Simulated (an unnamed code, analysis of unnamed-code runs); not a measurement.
# Does V_Sr go to the (001) surface of Sr2SnO4?

Question: does neutral V_Sr prefer the (001) surface of Sr2SnO4 or the inside, and by how much? The same defect is put at one site in each of several layers from the top towards the middle of one slab. Model: a cell of 56 host atoms with 1 Sr taken out.

Method: plane-wave PAW DFT, PBE; a slab with vacuum, neutral defects, in the unnamed code.

Most raw output is cut from this account.

In doubt: warnings of the run leave room for a lower electronic state (unnamed code), so energies may not be the lowest and differences between runs may mislead.

## Step 1: Starting point

The cell holds 55 atoms: 15 Sr, 8 Sn and 32 O. Its edges and angles: a = 8.128 Å, b = 8.128 Å, c = 23.000 Å, α = 90.0°, β = 90.0°, γ = 90.0°. It derives from Sr2SnO4 (space group I4/mmm), repeated 2×2×1. Vacuum lies along c. Nearest the centre at fractional (0.735, 0.718, 0.724): O51 at 2.48 Å, O36 at 2.50 Å, O8 at 2.56 Å, O38 at 2.56 Å, O23 at 2.92 Å, O49 at 3.21 Å, Sn5 at 3.28 Å, O22 at 3.30 Å.

Coordinates:

```xyz
55
Lattice="8.1284 0.0000 0.0000 0.0000 8.1284 0.0000 0.0000 0.0000 23.0000" Properties=species:S:1:pos:R:3
Sr    1.9069    1.7681   16.6479
Sr    4.1862    4.3439    6.3565
Sr    4.0380    3.9725   10.2166
Sr    2.0559    2.1393   12.7877
Sn    4.0058    4.0218   14.7454
Sn    2.0879    2.0899    8.2589
O     1.7871    2.2174    6.2070
O     4.3067    3.8943   16.7973
O     4.4200    1.9886   14.5051
O     1.9821    3.5981   14.9740
O     3.7788    4.1682   12.6585
O     2.3152    1.9437   10.3457
O     1.6737    4.1231    8.4991
O     4.1116    2.5136    8.0299
Sr    1.7592    5.9807   16.6479
Sr    4.3346    8.2597    6.3565
Sr    3.9634    8.1111   10.2166
Sr    2.1303    6.1288   12.7877
Sn    4.0127    8.0789   14.7454
Sn    2.0807    6.1613    8.2589
O     2.2081    5.8605    6.2070
O     3.8849    8.3798   16.7972
O     3.5892    6.0552   14.9740
O     1.9795    8.4931   14.5051
O     4.1590    7.8519   12.6585
O     1.9344    6.3884   10.3457
O     2.5045    8.1849    8.0300
O     4.1139    5.7469    8.4990
Sr    5.8231    1.9161   16.6480
Sr    8.3989    4.1954    6.3564
Sr    8.0275    4.0469   10.2166
Sr    6.1945    2.0646   12.7877
Sn    8.0771    4.0147   14.7453
Sn    6.1450    2.0971    8.2589
O     6.2726    1.7962    6.2070
O     7.9498    4.3155   16.7972
O     7.6533    1.9910   14.9742
O     6.0439    4.4289   14.5051
O     8.2234    3.7875   12.6585
O     5.9987    2.3241   10.3457
O     6.5686    4.1207    8.0300
O     8.1782    1.6827    8.4992
Sr    8.2505    8.4079    6.3565
Sr    8.1019    8.0366   10.2167
Sr    6.1196    6.2034   12.7878
Sn    8.0698    8.0859   14.7453
Sn    6.1521    6.1541    8.2589
O     5.8513    6.2816    6.2069
O     8.3704    7.9583   16.7972
O     8.4841    6.0528   14.5050
O     6.0461    7.6623   14.9742
O     7.8424    8.2322   12.6585
O     6.3791    6.0077   10.3457
O     5.7378    8.1873    8.4991
O     8.1757    6.5779    8.0302
```

The cell's shortest repeat is 8.1 Å.

## Step 2: The clean slab

The slab is cut stoichiometric, symmetric and without a dipole, at the in-plane lattice of the database's bulk structure, and all its atoms relax. Miller indices refer to pymatgen's conventional standard cell, whose axes can be ordered otherwise than in the space-group symbol.

slab/input.yaml

```yaml
crystal:
  lattice:
    - [4.064182, 0.0, 0.0]
    - [0.0, 4.064182, 0.0]
    - [0.0, 0.0, 23.0]
  atoms:
    - { symbol: Sr, position: [0.5, 0.5, 0.717678] }
    - { symbol: Sr, position: [1.0, 1.0, 0.282322] }
    - { symbol: Sr, position: [1.0, 1.0, 0.4429595] }
    - { symbol: Sr, position: [0.5, 0.5, 0.5570405] }
    - { symbol: Sn, position: [1.0, 1.0, 0.6373593] }
    - { symbol: Sn, position: [0.5, 0.5, 0.3626407] }
    - { symbol: O, position: [0.5, 0.5, 0.2728862] }
    - { symbol: O, position: [1.0, 1.0, 0.7271138] }
    - { symbol: O, position: [1.0, 0.5, 0.6373593] }
    - { symbol: O, position: [0.5, 1.0, 0.6373593] }
    - { symbol: O, position: [1.0, 1.0, 0.5476048] }
    - { symbol: O, position: [0.5, 0.5, 0.4523952] }
    - { symbol: O, position: [0.5, 1.0, 0.3626407] }
    - { symbol: O, position: [1.0, 0.5, 0.3626407] }
basis:
  ecutwfc: 420
  xc_grid: 2
hamiltonian:
  xc: pbe
kpoints:
  mp_grid: { grid: [4, 4, 1] }
scf:
  occupations: { method: fermi_dirac, width: 0.01 }
  max_iter: 80
relax:
  f_tol: 0.01
  max_steps: 100
  random_displacement: { amplitude: 0.03, seed: 8833 }
output:
  forces: true
  eigenvalues: true
```

The run is started by

```sh
$ dft run input.yaml --threads 4 --pin off --max-ram 18841MiB --backend cpu --events-out ev --progress --plain --runs-dir out
```

It took 32 s on 4 threads of Arm Neoverse V2, shared host; peak memory 0.95 GiB.

Step by step:

| step | energy less that of the first step (eV) | largest force component (eV/Å) |
| --- | --- | --- |
| 1 | 0.0000 | 0.7272 |
| 2 | -0.0036 | 0.6025 |
| 3 | -0.0550 | 0.1095 |
| 4 | -0.0561 | 0.0134 |
| 5 | -0.0561 | 0.0038 |

The atoms that moved most (Å, from the sites as typed, ahead of the random displacement, the mean shift of all atoms taken out):

| atom | dx | dy | dz | length |
| --- | --- | --- | --- | --- |
| O8 | -0.003 | 0.011 | 0.055 | 0.056 |
| O7 | -0.003 | 0.004 | -0.055 | 0.055 |
| Sn5 | 0.000 | 0.000 | 0.049 | 0.049 |
| Sn6 | 0.000 | 0.000 | -0.049 | 0.049 |
| O10 | 0.000 | 0.000 | 0.035 | 0.035 |
| O13 | 0.001 | 0.000 | -0.035 | 0.035 |
| O14 | 0.000 | 0.000 | -0.035 | 0.035 |
| O9 | 0.000 | 0.001 | 0.035 | 0.035 |

The relaxed structure:

```xyz
14
Lattice="4.0642 0.0000 0.0000 0.0000 4.0642 0.0000 0.0000 0.0000 23.0000" Properties=species:S:1:pos:R:3
Sr    2.0342    2.0266   16.5393
Sr    4.0661    4.0670    6.4650
Sr    4.0618    4.0726   10.1974
Sr    2.0297    2.0404   12.8068
Sn    4.0629    4.0716   14.7100
Sn    2.0308    2.0398    8.2943
O     2.0281    2.0440    6.2235
O     4.0600    4.0826   16.7807
O     4.0633    2.0404   14.6962
O     2.0306    4.0723   14.6968
O     4.0628    4.0724   12.6055
O     2.0307    2.0402   10.3987
O     2.0313    4.0723    8.3077
O     4.0627    2.0398    8.3077
```

With the common shift taken out, atoms move by up to 0.06 Å from the bulk-cut sites, and by up to 0.06 Å along the normal.

On a dense mesh the slab's energy differs by under 1 meV an atom, so the sampling is kept; the layers are compared at one sampling, where most of this error should cancel, which was not tested.

## Step 3: Does the supercell reconstruct?

The clean supercell is relaxed from displaced atoms, since a reconstruction that only the larger cell allows would otherwise be counted to the defect.

pristine.relax/input.yaml

```yaml
crystal:
  lattice:
    - [8.128364, 0.0, 0.0]
    - [0.0, 8.128364, 0.0]
    - [0.0, 0.0, 23.0]
  atoms:
    - { symbol: Sr, position: [0.25025901, 0.2493244, 0.71909877] }
    - { symbol: Sr, position: [0.50024098, 0.50034282, 0.28108704] }
    - { symbol: Sr, position: [0.49970769, 0.50103363, 0.44336696] }
    - { symbol: Sr, position: [0.24970492, 0.25102514, 0.55681799] }
[... 46 atom lines left out ...]
    - { symbol: O, position: [0.99989617, 0.75102737, 0.638967] }
    - { symbol: O, position: [0.74981625, 1.00100264, 0.63899017] }
    - { symbol: O, position: [0.9998298, 1.00101202, 0.54806694] }
    - { symbol: O, position: [0.74982629, 0.75099373, 0.45211851] }
    - { symbol: O, position: [0.74990648, 1.00099507, 0.36120405] }
    - { symbol: O, position: [0.99981981, 0.75094862, 0.36120477] }
basis:
  ecutwfc: 420
  xc_grid: 2
hamiltonian:
  xc: pbe
kpoints:
  mp_grid: { grid: [2, 2, 1] }
scf:
  occupations: { method: fermi_dirac, width: 0.01 }
  max_iter: 80
output:
  forces: true
relax:
  f_tol: 0.015
  max_steps: 80
  random_displacement: { amplitude: 0.05, seed: 8842 }
```

The job ended after 6.2 min (4 threads; peak memory 7.1 GiB).

Atoms end at most 0.55 Å from the small cell's positions: the larger cell lets the slab distort, and the defects are built on the new structure.

## Step 4: The defect, layer by layer

Each layer's defect is relaxed from random displacements, at more than one total moment, because the electrons or holes left behind may pair or not. Layer 1 is shown in full.

layer1_M0.relax/input.yaml

```yaml
crystal:
  lattice:
    - [8.128364, 0.0, 0.0]
    - [0.0, 8.128364, 0.0]
    - [0.0, 0.0, 23.0]
  atoms:
    - { symbol: Sr, position: [0.23460265, 0.21752314, 0.72382231] }
    - { symbol: Sr, position: [0.51501025, 0.53441087, 0.27636815] }
    - { symbol: Sr, position: [0.4967827, 0.48871579, 0.44419924] }
    - { symbol: Sr, position: [0.25292833, 0.2631881, 0.55598872] }
    - { symbol: Sn, position: [0.49282114, 0.49478439, 0.64110487] }
    - { symbol: Sn, position: [0.2568703, 0.2571164, 0.35908337] }
    - { symbol: O, position: [0.21986467, 0.27279292, 0.26986912] }
    - { symbol: O, position: [0.5298407, 0.47909795, 0.73031578] }
[... 43 atom lines left out ...]
    - { symbol: O, position: [0.96482295, 1.01277844, 0.55037123] }
    - { symbol: O, position: [0.78479147, 0.73910477, 0.44981272] }
    - { symbol: O, position: [0.70589822, 1.0072515, 0.36952471] }
    - { symbol: O, position: [1.00582502, 0.80924712, 0.34913811] }
basis:
  ecutwfc: 420
  xc_grid: 2
hamiltonian:
  xc: pbe
kpoints:
  mp_grid: { grid: [2, 2, 1] }
scf:
  occupations: { method: fermi_dirac, width: 0.01 }
  max_iter: 80
output:
  forces: true
relax:
  f_tol: 0.03
  max_steps: 90
  random_displacement: { amplitude: 0.05, seed: 8834 }
```

The job ended after 5.3 min (4 threads; peak memory 6.9 GiB; 20 min of CPU time).

The steps of the relaxation:

| step | energy less that of the first step (eV) | largest force component (eV/Å) |
| --- | --- | --- |
| 1 | 0.0000 | 1.8936 |
| 2 | -1.3008 | 0.6649 |
| 3 | -1.6138 | 0.4195 |
| 4 | -1.7509 | 0.3101 |
| 5 | -1.8074 | 0.0862 |
| 6 | -1.8189 | 0.0517 |
| 7 | -1.8222 | 0.0253 |

The atoms that moved most (Å, from the sites as typed, ahead of the random displacement, the mean shift of all atoms taken out):

| atom | dx | dy | dz | length |
| --- | --- | --- | --- | --- |
| O36 | 0.601 | -0.224 | 0.002 | 0.641 |
| O8 | -0.257 | -0.414 | -0.049 | 0.490 |
| O10 | 0.022 | 0.074 | -0.253 | 0.265 |
| Sr15 | 0.033 | 0.224 | 0.071 | 0.237 |
| O49 | 0.045 | 0.231 | -0.011 | 0.236 |
| Sr1 | 0.009 | 0.230 | 0.019 | 0.231 |
| Sr29 | 0.004 | -0.203 | -0.013 | 0.204 |
| O51 | -0.025 | 0.189 | -0.063 | 0.201 |

Neighbours of the ideal centre at the end:

| atom | distance (Å) |
| --- | --- |
| O38 | 2.651 |
| O51 | 2.659 |
| O23 | 2.965 |
| O8 | 3.041 |
| O36 | 3.120 |
| Sn5 | 3.204 |
| O50 | 3.229 |
| Sn33 | 3.317 |

All relaxations:

| layer | depth (Å) | moment (μB) | outcome | structures computed | largest displacement from the input (Å) | time |
| --- | --- | --- | --- | --- | --- | --- |
| 1 | 0.15 | 0 | converged | 7 | 0.64 | 5.3 min |
| 1 | 0.15 | 2 | converged | 14 | 0.77 | 26 min |
| 2 | 4.01 | 0 | converged | 6 | 0.37 | 4.2 min |
| 2 | 4.01 | 2 | converged | 9 | 0.41 | 23 min |

The relaxation ends 33 meV an atom lower than the displaced start, with a largest force component of 0.025 eV/Å.

## Step 5: Energies and states

Single points on the relaxed structures give the energies, all at one sampling, and show where the defect's states lie.

layer1_M2.point.pbe/input.yaml

```yaml
crystal:
  lattice:
    - [8.128364, 0.0, 0.0]
    - [0.0, 8.128364, 0.0]
    - [0.0, 0.0, 23.0]
  atoms:
    - { symbol: Sr, position: [0.24458299, 0.23350991, 0.72264232] }
    - { symbol: Sr, position: [0.51437315, 0.53555553, 0.27678435] }
[... 2 atom lines left out ...]
    - { symbol: Sn, position: [0.50426781, 0.50095541, 0.64055828] }
[... 2 atom lines left out ...]
    - { symbol: O, position: [0.52688612, 0.40590423, 0.72396902] }
[... 14 atom lines left out ...]
    - { symbol: O, position: [0.43193173, 0.73812039, 0.64966625] }
[... 12 atom lines left out ...]
    - { symbol: O, position: [1.06958441, 0.50569179, 0.72791013] }
[... 1 atom line left out ...]
    - { symbol: O, position: [0.74631456, 0.53562254, 0.62294319] }
[... 12 atom lines left out ...]
    - { symbol: O, position: [0.7416649, 0.96374392, 0.64708307] }
[... 3 atom lines left out ...]
    - { symbol: O, position: [1.00406439, 0.80983318, 0.34985264] }
basis:
  ecutwfc: 420
  xc_grid: 2
hamiltonian:
  xc: pbe
kpoints:
  mp_grid: { grid: [2, 2, 1] }
magnetization:
  spin_polarized: true
  initial_magnetization: 2
  spin_locking: { lock_magnetization: hard }
scf:
  occupations: { method: fermi_dirac, width: 0.01 }
  max_iter: 80
output:
  forces: true
  eigenvalues: true
  eigenstates: { localisation: true }
  populations: true
  write_density: true
  write_potential: true
  volumetric_format: npy
checkpoint:
  write: "../layer1_M2.point.pbe.run"
  compress: false
  write_wavefunctions: false
  write_every: 100000
```

The job ended after 3.8 min (4 threads; peak memory 7.8 GiB).

From eigenstates.tsv, first k-point; energies on the run's zero. The participation number counts the atoms that a state is spread over, of 55; bands count from 0.

| spin | band | energy (eV) | occupation | participation | largest share on | share |
| --- | --- | --- | --- | --- | --- | --- |
| down | 220 | 2.329 | 1.00 | 16.2 | O22 | 0.12 |
| down | 221 | 2.370 | 1.00 | 12.4 | O48 | 0.12 |
| down | 222 | 2.377 | 1.00 | 12.7 | O35 | 0.13 |
| down | 223 | 2.413 | 1.00 | 5.3 | O49 | 0.30 |
| down | 224 | 2.440 | 1.00 | 8.5 | O21 | 0.19 |
| down | 225 | 2.541 | 1.00 | 5.5 | O22 | 0.35 |
| down | 226 | 2.864 | 0.00 | 2.4 | O8 | 0.57 |
| down | 227 | 3.023 | 0.00 | 2.5 | O36 | 0.55 |
| down | 228 | 5.041 | 0.00 | 34.7 | O7 | 0.05 |
| down | 229 | 5.346 | 0.00 | 33.0 | O36 | 0.05 |
| down | 230 | 6.100 | 0.00 | 26.0 | O7 | 0.06 |
| up | 222 | 2.325 | 1.00 | 9.0 | O21 | 0.18 |
| up | 223 | 2.369 | 1.00 | 12.1 | O7 | 0.12 |
| up | 224 | 2.375 | 1.00 | 15.0 | O21 | 0.10 |
| up | 225 | 2.383 | 1.00 | 7.4 | O22 | 0.24 |
| up | 226 | 2.438 | 1.00 | 8.8 | O21 | 0.19 |
| up | 227 | 2.508 | 1.00 | 6.5 | O22 | 0.31 |
| up | 228 | 5.026 | 0.00 | 38.1 | O7 | 0.05 |
| up | 229 | 5.315 | 0.00 | 34.4 | O36 | 0.05 |
| up | 230 | 6.080 | 0.00 | 25.6 | O36 | 0.06 |
| up | 231 | 6.415 | 0.00 | 29.4 | Sr29 | 0.07 |
| up | 232 | 7.260 | 0.00 | 7.4 | Sr30 | 0.21 |

Under PBE, periodic cell with vacuum at the first k-point of a 2×2×1 Γ-centred mesh, the highest filled state is spin down, spread over 6 of 55 atoms, and the lowest empty one, 0.32 eV above it, is spin down, spread over 2 of 55 atoms.

Löwdin populations of the atoms near the centre, and their excess over far atoms of the same element, which can also hold differences between inequivalent host sites (the log counts sites from 0):

| atom | distance from the centre (Å) | electrons | excess |
| --- | --- | --- | --- |
| O51 | 2.67 | 6.980 | -0.082 |
| O38 | 2.75 | 6.954 | -0.107 |
| O23 | 3.00 | 6.969 | -0.093 |
| O8 | 3.04 | 6.794 | -0.268 |
| Sn5 | 3.21 | 12.421 | -0.112 |
| O36 | 3.22 | 6.818 | -0.243 |
| O50 | 3.23 | 6.990 | -0.071 |
| O22 | 3.30 | 7.120 | 0.059 |

The largest moments in the atoms' spheres: O8 0.53, O36 0.52, O10 0.31, O9 0.31, O11 0.06, O25 0.05 μB.

Spin density in the cb plane at fractional x = 0.735, through the centre, with atoms of Sr and Sn and O within 0.45 Å of it.

Ten even steps from '0' (-4.65 × 1e-3 e/Å³) to '9' (3.68 × 1e-3 e/Å³), each cell a mean:
```
55555555555555555556788755555555555555555555
55555555555555555555569755555555555555555555
55555555555555555555556655555555555555555555
55555555555555555555555555555555555555555555
55555555566555555555555555555555555555555555
55555555666555555555555555555555555555555555
55555555565555555555555555555555555555555555
55555555555555555555555555555555555555555555
55555555555555555555676555555555555555555555
55555555555555555568586555555555555555555555
55555555555555555579026555655555555555555555
55555555555555555566335555555555555555555555
55555555555555555555555554555555555555555555
55555555555555555555555544554555555555555555
55555555566555556655555544444555555555555555
55555555676555556655555555555555555555555555
55555555555555556655555555545555555555555555
55555555555555556655555555445555555555555555
55555555555555556555555555455555555555555555
55555555555555555555555555555555555555555555
55555555555555555555565555555555555555555555
55555555555555555555785555555555555555555555
```
Columns run along c (16.0 Å, from fractional 0.30 to 1.00 of the cell), rows up along b (8.1 Å). Atoms in or near the plane, at fractional coordinates: Sr at (0.73, 0.17), Sr at (0.56, 0.25), Sn at (0.36, 0.26), O at (0.62, 0.54), O at (0.45, 0.29), Sr at (0.56, 0.77), Sn at (0.36, 0.76), O at (0.65, 0.96), O at (0.45, 0.74), O at (0.37, 0.01).

Electrostatic potential energy in the cb plane at fractional x = 0.735, through the centre, with atoms of Sr and Sn and O within 0.45 Å of it. With pseudopotentials it is smooth inside the atoms' cores, unlike the true potential.

Values in eV, 12 rows by 16 columns, each cell a mean:
```
  6 -15   5   7   6   3   4 -20 -17   7   6   7   7   7   7   7
 -1  -9   3   7   5 -20 -14   3   5   9   8   7   7   7   7   7
 -5   6  -5 -18   2 -46 -38   5   9   9   8   8   7   7   7   7
 -5  -3  -3 -14   4 -27 -20   6   9   9   8   8   7   7   7   7
  3  -2   5   8   6   1   2  -9   8   9   8   8   7   7   7   7
  3  -3   7   7   6   6   1 -38   6   8   8   8   7   7   7   7
  5   1   7   7   6   4   5  -4   8   8   7   7   7   7   7   7
 -1  -9   1 -10   5 -11  -8   6   7   5   5   6   6   7   7   7
 -5   6  -9 -39   0 -43 -37   5   5 -13  -8   4   6   7   7   7
 -5  -3  -2  -2   4 -35 -29   5   1 -47 -35   2   6   6   7   7
  4  -6   5   8   6  -1   0   7   2 -40 -29   3   6   7   7   7
  6 -30   1   6   6   6   6  -6  -6  -3  -1   5   6   7   7   7
```
Columns run along c (16.0 Å, from fractional 0.30 to 1.00 of the cell; values clipped at the 3rd and 97th percentile), rows up along b (8.1 Å). Atoms in or near the plane, at fractional coordinates: Sr at (0.73, 0.17), Sr at (0.56, 0.25), Sn at (0.36, 0.26), O at (0.62, 0.54), O at (0.45, 0.29), Sr at (0.56, 0.77), Sn at (0.36, 0.76), O at (0.65, 0.96), O at (0.45, 0.74), O at (0.37, 0.01).

Valence density in the cb plane at fractional x = 0.735, through the centre, with atoms of Sr and Sn and O within 0.45 Å of it. It is the smooth field of the valence electrons, not physical close to the nuclei.

Ten steps, logarithmic in the rise over the least value, from '0' (0 e/Å³) to '9' (11 e/Å³), each cell a mean:
```
12467641000000000114788631000000000000000000
12345421110000122223677531000000000000000000
22344321222111345422355310000000000000000000
33677422444213566642222100000000000000000000
45899634676323666652100000000000000000000000
45899644677423666652100000000000000000000000
33677533565322466532110000000000000000000000
22344222333211233323331000000000000000000000
12333211111100011246753100000000000000000000
23554210000000001258874200000000000000000000
24664210000000001257874200000000000000000000
23554210111000000135653100000000000000000000
12343211222100011123321000000000000000000000
12344223454211234321110000000000000000000000
23677434787422466531000001111000000000000000
35899645798523666652100013443200000000000000
45899644676423666652100135665310000000000000
34677533444212566642000146666520000000000000
22344321221111345421111146666520000000000000
12345421100000112111122235666410000000000000
12467631000000000012344323443200000000000000
12578742000000000013577531111000000000000000
```
Columns run along c (16.0 Å, from fractional 0.30 to 1.00 of the cell), rows up along b (8.1 Å). Atoms in or near the plane, at fractional coordinates: Sr at (0.73, 0.17), Sr at (0.56, 0.25), Sn at (0.36, 0.26), O at (0.62, 0.54), O at (0.45, 0.29), Sr at (0.56, 0.77), Sn at (0.36, 0.76), O at (0.65, 0.96), O at (0.45, 0.74), O at (0.37, 0.01).

Against the clean slab and Sr (fcc):

| layer | depth (Å) | total moment (μB) | formation energy (eV) | against the deepest layer (eV) |
| --- | --- | --- | --- | --- |
| 1 | 0.15 | 0 | 7.70 | -0.36 |
| 1 | 0.15 | 2 | 7.31 | -0.74 |
| 2 | 4.01 | 0 | 8.17 | 0.12 |
| 2 | 4.01 | 2 | 8.06 | 0.00 |

## Step 6: Results

```yaml
highest_less_deepest_of_the_layers_obtained_pbe: -0.74 eV
layer_of_the_lowest_energy_pbe: 1
```

What this shows: Under PBE V_Sr is 0.74 eV lower in layer 1 than in layer 2, 4.0 Å down, so it segregates to the surface. At 600 K the Boltzmann factor between the best layer and the deepest is about 10^6 a site, entropy of vibration left out. The clean slab's gap at this sampling is 2.53 eV. Limits: neutral states alone; one site a layer, which need not be the same crystallographic site in every layer, at most four layers; one defect on one side of the slab, 8.1 Å from its images and with no dipole correction; the deepest layer of so thin a slab is not yet bulk, and the thickness was not varied; the in-plane lattice is the database's, not relaxed here; no adsorbates, no temperature.

[Logs are printed without paths, hosts, clocks, repeated set-up lines and the standing remarks that a program may print on its own settings, such as how far it seeks lower states.]

[Hosts, paths, dates, database ids (printed as entryN), source tags and the programs' standing remarks are cut or masked in the printed files.]

[Maps of the electrostatic potential energy from the unnamed code leave out the sawtooth potential of an applied field or a dipole correction, so their vacuum need not be flat.]
